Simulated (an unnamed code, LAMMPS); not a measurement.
# Relaxing amorphous 68SiO2-32P2O5 (mol %) (120 atoms)

How does amorphous 68SiO2-32P2O5 (mol %) (120 atoms) relax, and what do bonds, charges and levels look like afterwards?

Method: Kohn-Sham DFT, PBE, PAW (set soft_2), plane waves, in the unnamed code.

Report form: the programs' logs are mostly left out.

## 1. The structure

The cell holds 120 atoms: 19 Si, 18 P and 83 O. Its edges and angles: a = 12.040 Å, b = 12.040 Å, c = 12.040 Å, α = 90.0°, β = 90.0°, γ = 90.0°. 120 atoms (19 Si, 18 P, 83 O) placed at random at 2.3 g/cm³, melted at 5000 K for 10 ps at fixed volume with the Morse and Coulomb pair potential with partial charges (Pedone, Malavasi, Menziani, Cormack and Segre, J. Phys. Chem. B 110, 11780 (2006)). Quenched from 5000 K to 300 K at 50 K/ps and fixed volume, held 5 ps, then minimised at fixed cell.

Before any run, some limits are plain. The quench rate of 50 K/ps is many orders above laboratory rates, so the cell is likely richer in defects and strain than a real sample. The network of bonds at the start is that of the classical potential that made the cell. The Brillouin zone is sampled at Γ only, in a cell whose shortest periodic width is 12 Å.

## 2. How the cell was made

A classical potential makes the cell.

This step: classical MD, Morse and Coulomb pair potential with partial charges (Pedone, Malavasi, Menziani, Cormack and Segre, J. Phys. Chem. B 110, 11780 (2006)) (LAMMPS 22 Jul 2025 - Update 4).

Contents of in.lmp:

```
# melt-quench of Si19P18O83
units metal
atom_style charge
boundary p p p
region box block 0 12.0404 0 12.0404 0 12.0404
create_box 3 box
mass 1 28.0850   # Si
mass 2 30.9738   # P
mass 3 15.9990   # O
create_atoms 1 random 19 38122 NULL overlap 1.5 maxtry 2000
create_atoms 2 random 18 38129 NULL overlap 1.5 maxtry 2000
create_atoms 3 random 83 38136 NULL overlap 1.5 maxtry 2000
pair_style hybrid/overlay pedone 5.5 coul/long 8.0
pair_coeff * * coul/long
pair_coeff 1 3 pedone 0.340554 2.006700 2.100000 1   # Si-O
pair_coeff 2 3 pedone 0.831326 2.585833 1.800790 1   # P-O
pair_coeff 3 3 pedone 0.042395 1.379316 3.618701 22   # O-O
set type 1 charge 2.4
set type 2 charge 3
set type 3 charge -1.2
kspace_style pppm 1.0e-4
neigh_modify delay 0 every 1 check yes
thermo_style custom step time temp pe press density
thermo_modify norm yes
timestep 0.002
thermo 100
min_style cg
minimize 1e-4 1e-4 200 2000
reset_timestep 0
velocity all create 5000 38123 mom yes dist gaussian
fix lim all nve/limit 0.05
fix lan all langevin 5000 5000 0.2 38124 zero yes
thermo 500
run 1000 post no
# [... 10 lines left out ...]
thermo 1250
fix md all nvt temp 300 300 0.2
run 2500 post no
unfix md
thermo 100
min_style cg
minimize 0 1e-3 2000 20000
write_dump all custom glass.dump id type xs ys zs modify sort id
```

On the command line:

```bash
> lmp -in in.lmp -log none -nocite
```

## 3. Single point at the start

The forces at the start show how far the geometry lies from a minimum of this functional.

Contents of input.yaml:

```yaml
crystal:
  lattice:
    - [12.0404, 0.0, 0.0]
    - [0.0, 12.0404, 0.0]
    - [0.0, 0.0, 12.0404]
  atoms:
    - { symbol: Si, position: [0.64473, 0.25755, 0.09451] }
    - { symbol: Si, position: [0.62544, 0.65256, 0.53406] }
    - { symbol: Si, position: [0.94179, 0.35933, 0.3261] }
    - { symbol: Si, position: [0.10805, 0.85582, 0.42611] }
    - { symbol: Si, position: [0.92606, 0.55716, 0.16777] }
    - { symbol: Si, position: [0.24338, 0.42713, 0.99185] }
    - { symbol: Si, position: [0.02896, 0.29361, 0.56137] }
    - { symbol: Si, position: [0.55216, 0.4546, 0.3826] }
    - { symbol: Si, position: [0.57534, 0.0422, 0.70787] }
    - { symbol: Si, position: [0.40022, 0.68786, 0.66115] }
    - { symbol: Si, position: [0.2837, 0.17473, 0.34046] }
    - { symbol: Si, position: [0.0589, 0.98699, 0.0309] }
    - { symbol: Si, position: [0.73291, 0.17785, 0.86378] }
    - { symbol: Si, position: [0.28747, 0.64717, 0.13701] }
    - { symbol: Si, position: [0.69989, 0.24993, 0.34602] }
    - { symbol: Si, position: [0.0321, 0.13825, 0.24633] }
    - { symbol: Si, position: [0.30595, 0.03372, 0.94734] }
    - { symbol: Si, position: [0.99094, 0.03758, 0.57537] }
    - { symbol: Si, position: [0.28934, 0.49741, 0.34413] }
    - { symbol: P, position: [0.80984, 0.34607, 0.68428] }
    - { symbol: P, position: [0.51998, 0.68122, 0.01965] }
    - { symbol: P, position: [0.32061, 0.10343, 0.69976] }
    - { symbol: P, position: [0.27932, 0.31302, 0.5681] }
    - { symbol: P, position: [0.72969, 0.82379, 0.3682] }
    - { symbol: P, position: [0.46562, 0.85489, 0.83766] }
    - { symbol: P, position: [0.36088, 0.93152, 0.39806] }
    - { symbol: P, position: [0.79212, 0.59883, 0.72854] }
    - { symbol: P, position: [0.3821, 0.22895, 0.10445] }
    - { symbol: P, position: [0.43543, 0.49765, 0.83856] }
    - { symbol: P, position: [0.7364, 0.04471, 0.50071] }
    - { symbol: P, position: [0.67116, 0.51468, 0.1492] }
    - { symbol: P, position: [0.17936, 0.63556, 0.53944] }
    - { symbol: P, position: [0.04411, 0.65893, 0.7449] }
    - { symbol: P, position: [0.64789, 0.8877, 0.13161] }
    - { symbol: P, position: [0.91014, 0.98708, 0.81682] }
    - { symbol: P, position: [0.06772, 0.77691, 0.17707] }
    - { symbol: P, position: [0.98936, 0.39524, 0.96788] }
    - { symbol: O, position: [0.4362, 0.91052, 0.49499] }
    - { symbol: O, position: [0.9391, 0.28513, 0.99536] }
    - { symbol: O, position: [0.67955, 0.21888, 0.21526] }
    - { symbol: O, position: [0.03902, 0.93813, 0.50206] }
    - { symbol: O, position: [0.31351, 0.32509, 0.05593] }
    - { symbol: O, position: [0.69254, 0.20774, 0.98521] }
    - { symbol: O, position: [0.29861, 0.6025, 0.26058] }
    - { symbol: O, position: [0.55204, 0.92403, 0.77672] }
    - { symbol: O, position: [0.94564, 0.4354, 0.85876] }
    - { symbol: O, position: [0.77504, 0.28141, 0.78732] }
    - { symbol: O, position: [0.21399, 0.55052, 0.45243] }
    - { symbol: O, position: [0.35406, 0.12639, 0.03342] }
    - { symbol: O, position: [0.59458, 0.32922, 0.37895] }
    - { symbol: O, position: [0.09797, 0.61619, 0.84763] }
    - { symbol: O, position: [0.60233, 0.53485, 0.47559] }
    - { symbol: O, position: [0.74332, 0.30082, 0.58871] }
    - { symbol: O, position: [0.80974, 0.32721, 0.34044] }
    - { symbol: O, position: [0.47759, 0.57461, 0.93386] }
    - { symbol: O, position: [0.35111, 0.2098, 0.22576] }
    - { symbol: O, position: [0.51692, 0.40988, 0.81197] }
    - { symbol: O, position: [0.44502, 0.07765, 0.68764] }
    - { symbol: O, position: [0.85295, 0.05276, 0.54817] }
    - { symbol: O, position: [0.35002, 0.41196, 0.58135] }
    - { symbol: O, position: [0.72665, 0.64845, 0.62824] }
    - { symbol: O, position: [0.50914, 0.76453, 0.91484] }
    - { symbol: O, position: [0.40846, 0.58156, 0.7466] }
    - { symbol: O, position: [0.82797, 0.08287, 0.84303] }
    - { symbol: O, position: [0.78853, 0.56073, 0.1607] }
    - { symbol: O, position: [0.57619, 0.9882, 0.11915] }
    - { symbol: O, position: [0.94994, 0.48203, 0.27427] }
    - { symbol: O, position: [0.62779, 0.12364, 0.79571] }
    - { symbol: O, position: [0.67548, 0.85506, 0.25612] }
    - { symbol: O, position: [0.94879, 0.0745, 0.31976] }
    - { symbol: O, position: [0.16056, 0.141, 0.30432] }
    - { symbol: O, position: [0.59901, 0.59303, 0.08059] }
    - { symbol: O, position: [0.28846, 0.67733, 0.5906] }
    - { symbol: O, position: [0.51363, 0.68679, 0.59521] }
    - { symbol: O, position: [0.97709, 0.02312, 0.71247] }
    - { symbol: O, position: [0.34797, 0.05832, 0.37753] }
    - { symbol: O, position: [0.32562, 0.44803, 0.88362] }
    - { symbol: O, position: [0.40489, 0.68565, 0.08248] }
    [... 36 atom lines left out ...]
    - { symbol: O, position: [0.67315, 0.39748, 0.10092] }
    - { symbol: O, position: [0.29609, 0.09799, 0.82509] }
    - { symbol: O, position: [0.42132, 0.46874, 0.36522] }
    - { symbol: O, position: [0.91676, 0.63527, 0.72937] }
    - { symbol: O, position: [0.9949, 0.26769, 0.24767] }
    - { symbol: O, position: [0.23912, 0.89317, 0.41864] }
kpoints:
  mp_grid: { grid: [1, 1, 1] }
hamiltonian:
  xc: pbe
scf:
  occupations: { method: fermi_dirac, width: 0.025 }
output:
  forces: true
```

On the command line:

```bash
> dft run input.yaml --threads 4 --pin off --max-ram 8192MiB --backend cpu --events-out ev --progress --plain --runs-dir out
```

Wall time 15 s (4 threads of Intel Xeon Platinum 8488C (Sapphire Rapids), shared host); peak memory 2.4 GiB.

The run gave:

```yaml
free_energy: -72836.4361 eV
free_energy_per_atom: -606.9703 eV/atom
scf_cycles: 11
r_m_s_force_component: 1.264 eV/Å
longest_force: 5.922 eV/Å
fermi_energy: 4.768 eV
```

The r.m.s. force component of 1.3 eV/Å sets the starting point.

Neighbours are counted within 2.08 Å (O-Si), 2.08 Å (O-P).

Length of the force by element and coordination:

```tsv
element	coordination	atoms	mean length of the force (eV/Å)	spread	least	most
O	all	83	1.50	0.925	0.277	4.50
O	1	17	0.988	0.432	0.349	1.94
O	2	66	1.63	0.971	0.277	4.50
P	all	18	3.10	1.66	0.613	5.92
P	4	17	3.19	1.67	0.613	5.92
P	5	1	1.68	0	1.68	1.68
Si	all	19	2.07	0.817	0.740	3.63
```

## 4. Cell and atoms relaxed

Cell and atoms are freed together, to release stress as well as forces.

Changes to input.yaml since step 3:

```diff
@@ -15 +15,5 @@
   forces: true
+relax:
+  f_tol: 0.04
+  max_steps: 250
+  cell: {}
```

The job ended after 15 min (4 threads; peak memory 2.5 GiB; 55 min of CPU time).

Relaxation path (22 of 64):

```tsv
step	energy less that of the first step (eV)	largest force component (eV/Å)	pressure (GPa)	volume (Å³)
1	0.0000	3.9481	1.26	1745.51
4	-8.6173	0.9687	0.15	1693.83
7	-9.8032	0.3458	-0.06	1680.70
10	-10.4051	0.4457	-0.31	1671.03
13	-11.1805	0.5134	0.02	1666.28
16	-11.3262	0.1198	0.01	1661.82
19	-11.4760	0.5847	-0.16	1662.02
22	-11.6539	0.4180	0.00	1664.14
25	-11.8370	0.4727	-0.18	1671.11
28	-12.0122	0.4386	-0.30	1668.20
31	-12.1114	0.1356	-0.04	1665.01
34	-12.1692	0.1123	0.05	1661.97
37	-12.1875	0.1669	0.06	1662.18
40	-12.1933	0.0922	-0.06	1663.45
43	-12.2035	0.1442	0.04	1663.13
46	-12.2021	0.0557	-0.02	1664.65
49	-12.2079	0.0342	0.01	1663.91
52	-12.2096	0.0573	-0.01	1663.78
55*	-12.1018	0.0408	-0.17	1663.84
58	-12.1374	0.1167	0.00	1657.44
61	-12.1374	0.0140	0.00	1657.76
64*	-12.1147	0.0140	-0.01	1657.28
```

Relaxation steps marked * repeat the geometry before them on a plane-wave basis chosen anew for their cell, so energy and pressure can jump there. Other such steps can lie between the rows shown. Relaxation steps 14, 21, 28, 33, 38, 44, 48, 50 and 2 more were tried and not accepted.

```tsv
cell as run	before	after	change
a (Å)	12.040	11.986	-0.4 %
b (Å)	12.040	12.139	+0.8 %
c (Å)	12.040	11.421	-5.1 %
α (°)	90.00	92.54	+2.8 %
β (°)	90.00	86.82	-3.5 %
γ (°)	90.00	91.03	+1.1 %
volume (Å³/atom)	14.55	13.81	-5.1 %
```

The atoms that moved most (Å, as changes of fractional coordinates times the final cell):

```tsv
atom	dx	dy	dz	length
O46	1.777	-0.443	-0.230	1.846
O83	-1.225	-0.437	-0.916	1.591
O38	-0.122	-0.726	-1.127	1.346
O39	1.256	-0.353	0.031	1.305
O79	1.109	-0.225	-0.419	1.206
O57	-0.066	0.888	-0.774	1.180
O94	0.518	0.479	0.832	1.091
O107	0.937	0.378	0.408	1.089
```

The relaxation changed the energy by -101 meV/atom, and atoms moved by 0.62 Å r.m.s., 1.8 Å at most.

## 5. Structure statistics after relaxation

Bonds before and after, by the cutoffs listed below:

```tsv
pair	bonds before	bonds after	mean before (Å)	mean after (Å)	spread before (Å)	spread after (Å)
O-Si	76	78	1.627	1.646	0.040	0.050
O-P	73	73	1.539	1.567	0.041	0.082
```

Density 2.42 g/cm³, 13.81 Å³ an atom.

Pair distribution functions g(r), in bins of 0.2 Å:

```tsv
r (Å)	total	O-O	O-Si	O-P	Si-Si	Si-P	P-P
1.40	0.63	0.00	0.00	3.04	0.00	0.00	0.00
1.60	4.31	0.00	10.75	9.42	0.00	0.00	0.00
1.80	0.42	0.00	1.36	0.58	0.00	0.00	0.00
2.00	0.02	0.00	0.00	0.11	0.00	0.00	0.00
2.20	0.00	0.00	0.00	0.00	0.00	0.00	0.00
2.40	0.66	1.37	0.00	0.00	0.00	0.00	0.00
2.60	2.16	4.50	0.00	0.00	0.00	0.00	0.00
2.80	0.51	0.99	0.00	0.00	0.00	0.47	0.49
3.00	0.77	0.64	0.29	0.15	2.78	5.05	2.73
3.20	0.71	0.56	0.41	0.52	4.34	2.52	0.83
3.40	0.80	0.72	0.83	1.27	0.00	0.00	0.36
3.60	0.84	0.60	1.29	1.26	0.27	0.00	0.30
3.80	1.02	0.64	1.94	1.34	0.00	0.27	0.00
4.00	1.13	0.60	2.04	1.79	0.68	0.24	0.00
4.20	1.22	0.93	1.72	1.61	0.41	0.64	1.15
4.40	0.89	1.04	0.61	0.84	0.76	0.90	1.06
4.60	1.13	1.33	0.85	0.77	1.56	1.46	1.74
4.80	1.18	1.52	0.65	0.59	2.21	1.60	2.48
5.00	1.19	1.36	0.86	1.08	1.31	1.39	1.15
5.20	1.13	1.23	0.85	1.14	1.09	1.36	1.50
5.40	0.86	0.85	0.73	0.79	1.51	1.52	0.97
5.60	0.76	0.68	0.87	0.82	0.46	0.98	0.78
```

Bonds by pair of elements; cutoffs follow the first minimum of g(r), held within bounds set by covalent radii, and pairs that aren't listed don't count as bonded:

```tsv
pair A-B	cutoff (Å)	bonds	mean length (Å)	spread (Å)	shortest (Å)	B about A	A about B
O-Si	2.16	78	1.65	0.05	1.55	0.94	4.11
O-P	2.11	73	1.57	0.082	1.46	0.88	4.06
```

How many atoms have how many bonded neighbours:

```tsv
element	mean	1	2	4	5
O	1.82	15	68	0	0
P	4.06	0	0	17	1
Si	4.11	0	0	17	2
```

Bond angles, per cent of each kind in bins of 5°:

```tsv
angle (°)	O-Si-O	O-P-O	P-O-Si	Si-O-Si	P-O-P
80–85	0.8	0.9	0.0	0.0	0.0
85–90	4.9	1.8	0.0	0.0	0.0
90–95	2.5	4.5	0.0	0.0	0.0
95–100	4.1	4.5	0.0	0.0	0.0
100–105	9.8	14.3	0.0	0.0	0.0
105–110	33.6	33.0	0.0	0.0	0.0
110–115	32.0	22.3	0.0	0.0	0.0
115–120	6.6	11.6	0.0	0.0	0.0
120–125	2.5	4.5	5.1	0.0	10.0
125–130	0.8	1.8	2.6	0.0	10.0
130–135	0.8	0.0	7.7	10.5	20.0
135–140	0.0	0.0	33.3	0.0	10.0
140–145	0.0	0.0	15.4	21.1	10.0
145–150	0.0	0.0	5.1	26.3	20.0
150–155	0.0	0.0	12.8	10.5	10.0
155–160	0.0	0.0	5.1	10.5	10.0
160–165	0.0	0.0	10.3	21.1	0.0
165–170	0.8	0.0	2.6	0.0	0.0
170–175	0.0	0.9	0.0	0.0	0.0
175–180	0.8	0.0	0.0	0.0	0.0
```

Bond angles (no mean is given where the spread exceeds 20°):

```tsv
angle	count	mean (°)	spread (°)
O-Si-O	122	109	11.4
O-P-O	112	109	9.9
P-O-Si	39	144	10.7
Si-O-Si	19	150	9.6
P-O-P	10	140	10.7
```

Oxygen atoms by the number of network formers (Si, P, Ge, B, Al, As, Ga) bound to them:

```tsv
network formers bound to O	O atoms	per cent
0	0	0
1	15	18.1
2	68	81.9
```

Network units: each former by its oxygen neighbours and how many of them bridge to another former:

```tsv
former	O neighbours	bridging O	atoms
Si	4	3	1
Si	4	4	16
Si	5	5	2
P	4	2	3
P	4	3	8
P	4	4	6
P	5	5	1
```

Bond length by coordination (bonds to H left out):

```tsv
element	coordination	atoms	mean bond length (Å)
O	1	15	1.48
O	2	68	1.62
P	4	17	1.56
P	5	1	1.67
Si	4	17	1.63
Si	5	2	1.73
```

Rings of the network by King's shortest-path rule, up to 12 atoms, one path for each pair of neighbours; H, halogens, alkali and alkaline-earth atoms are left out, and the last column divides by all other atoms, bonded or not:

```tsv
ring size (atoms)	rings	per network atom
8	6	0.05
10	16	0.133
12	11	0.092
```

For some of the pairs, g(r) has its first main peak near 2.6 Å (O-O), 1.6 Å (O-Si), 1.6 Å (O-P), 3.1 Å (Si-Si), 3.1 Å (Si-P) and 3.0 Å (P-P). Counting bonds as in the table, 82 % of O atoms have 2, 94 % of P atoms have 4 and 89 % of Si atoms have 4 bonded neighbours. The O-Si-O angle averages 109° with a spread of 11°. 82 % of the oxygens bridge two formers (Si and P) and 18 % are non-bridging. The commonest Si unit has 4 oxygens, 4 of them shared with other formers (16 of 19 atoms). Rings of 10 atoms are the most common (48 % of those counted); sizes run from 8 to 12, where the search stops.

(Part 1 of 2 ends here.)

[Logs are printed without paths, hosts, clocks, repeated set-up lines and the standing remarks that a program may print on its own settings, such as how far it seeks lower states.]

[Hosts, paths, dates, database ids (printed as entryN), source tags and the programs' standing remarks are cut or masked in the printed files.]
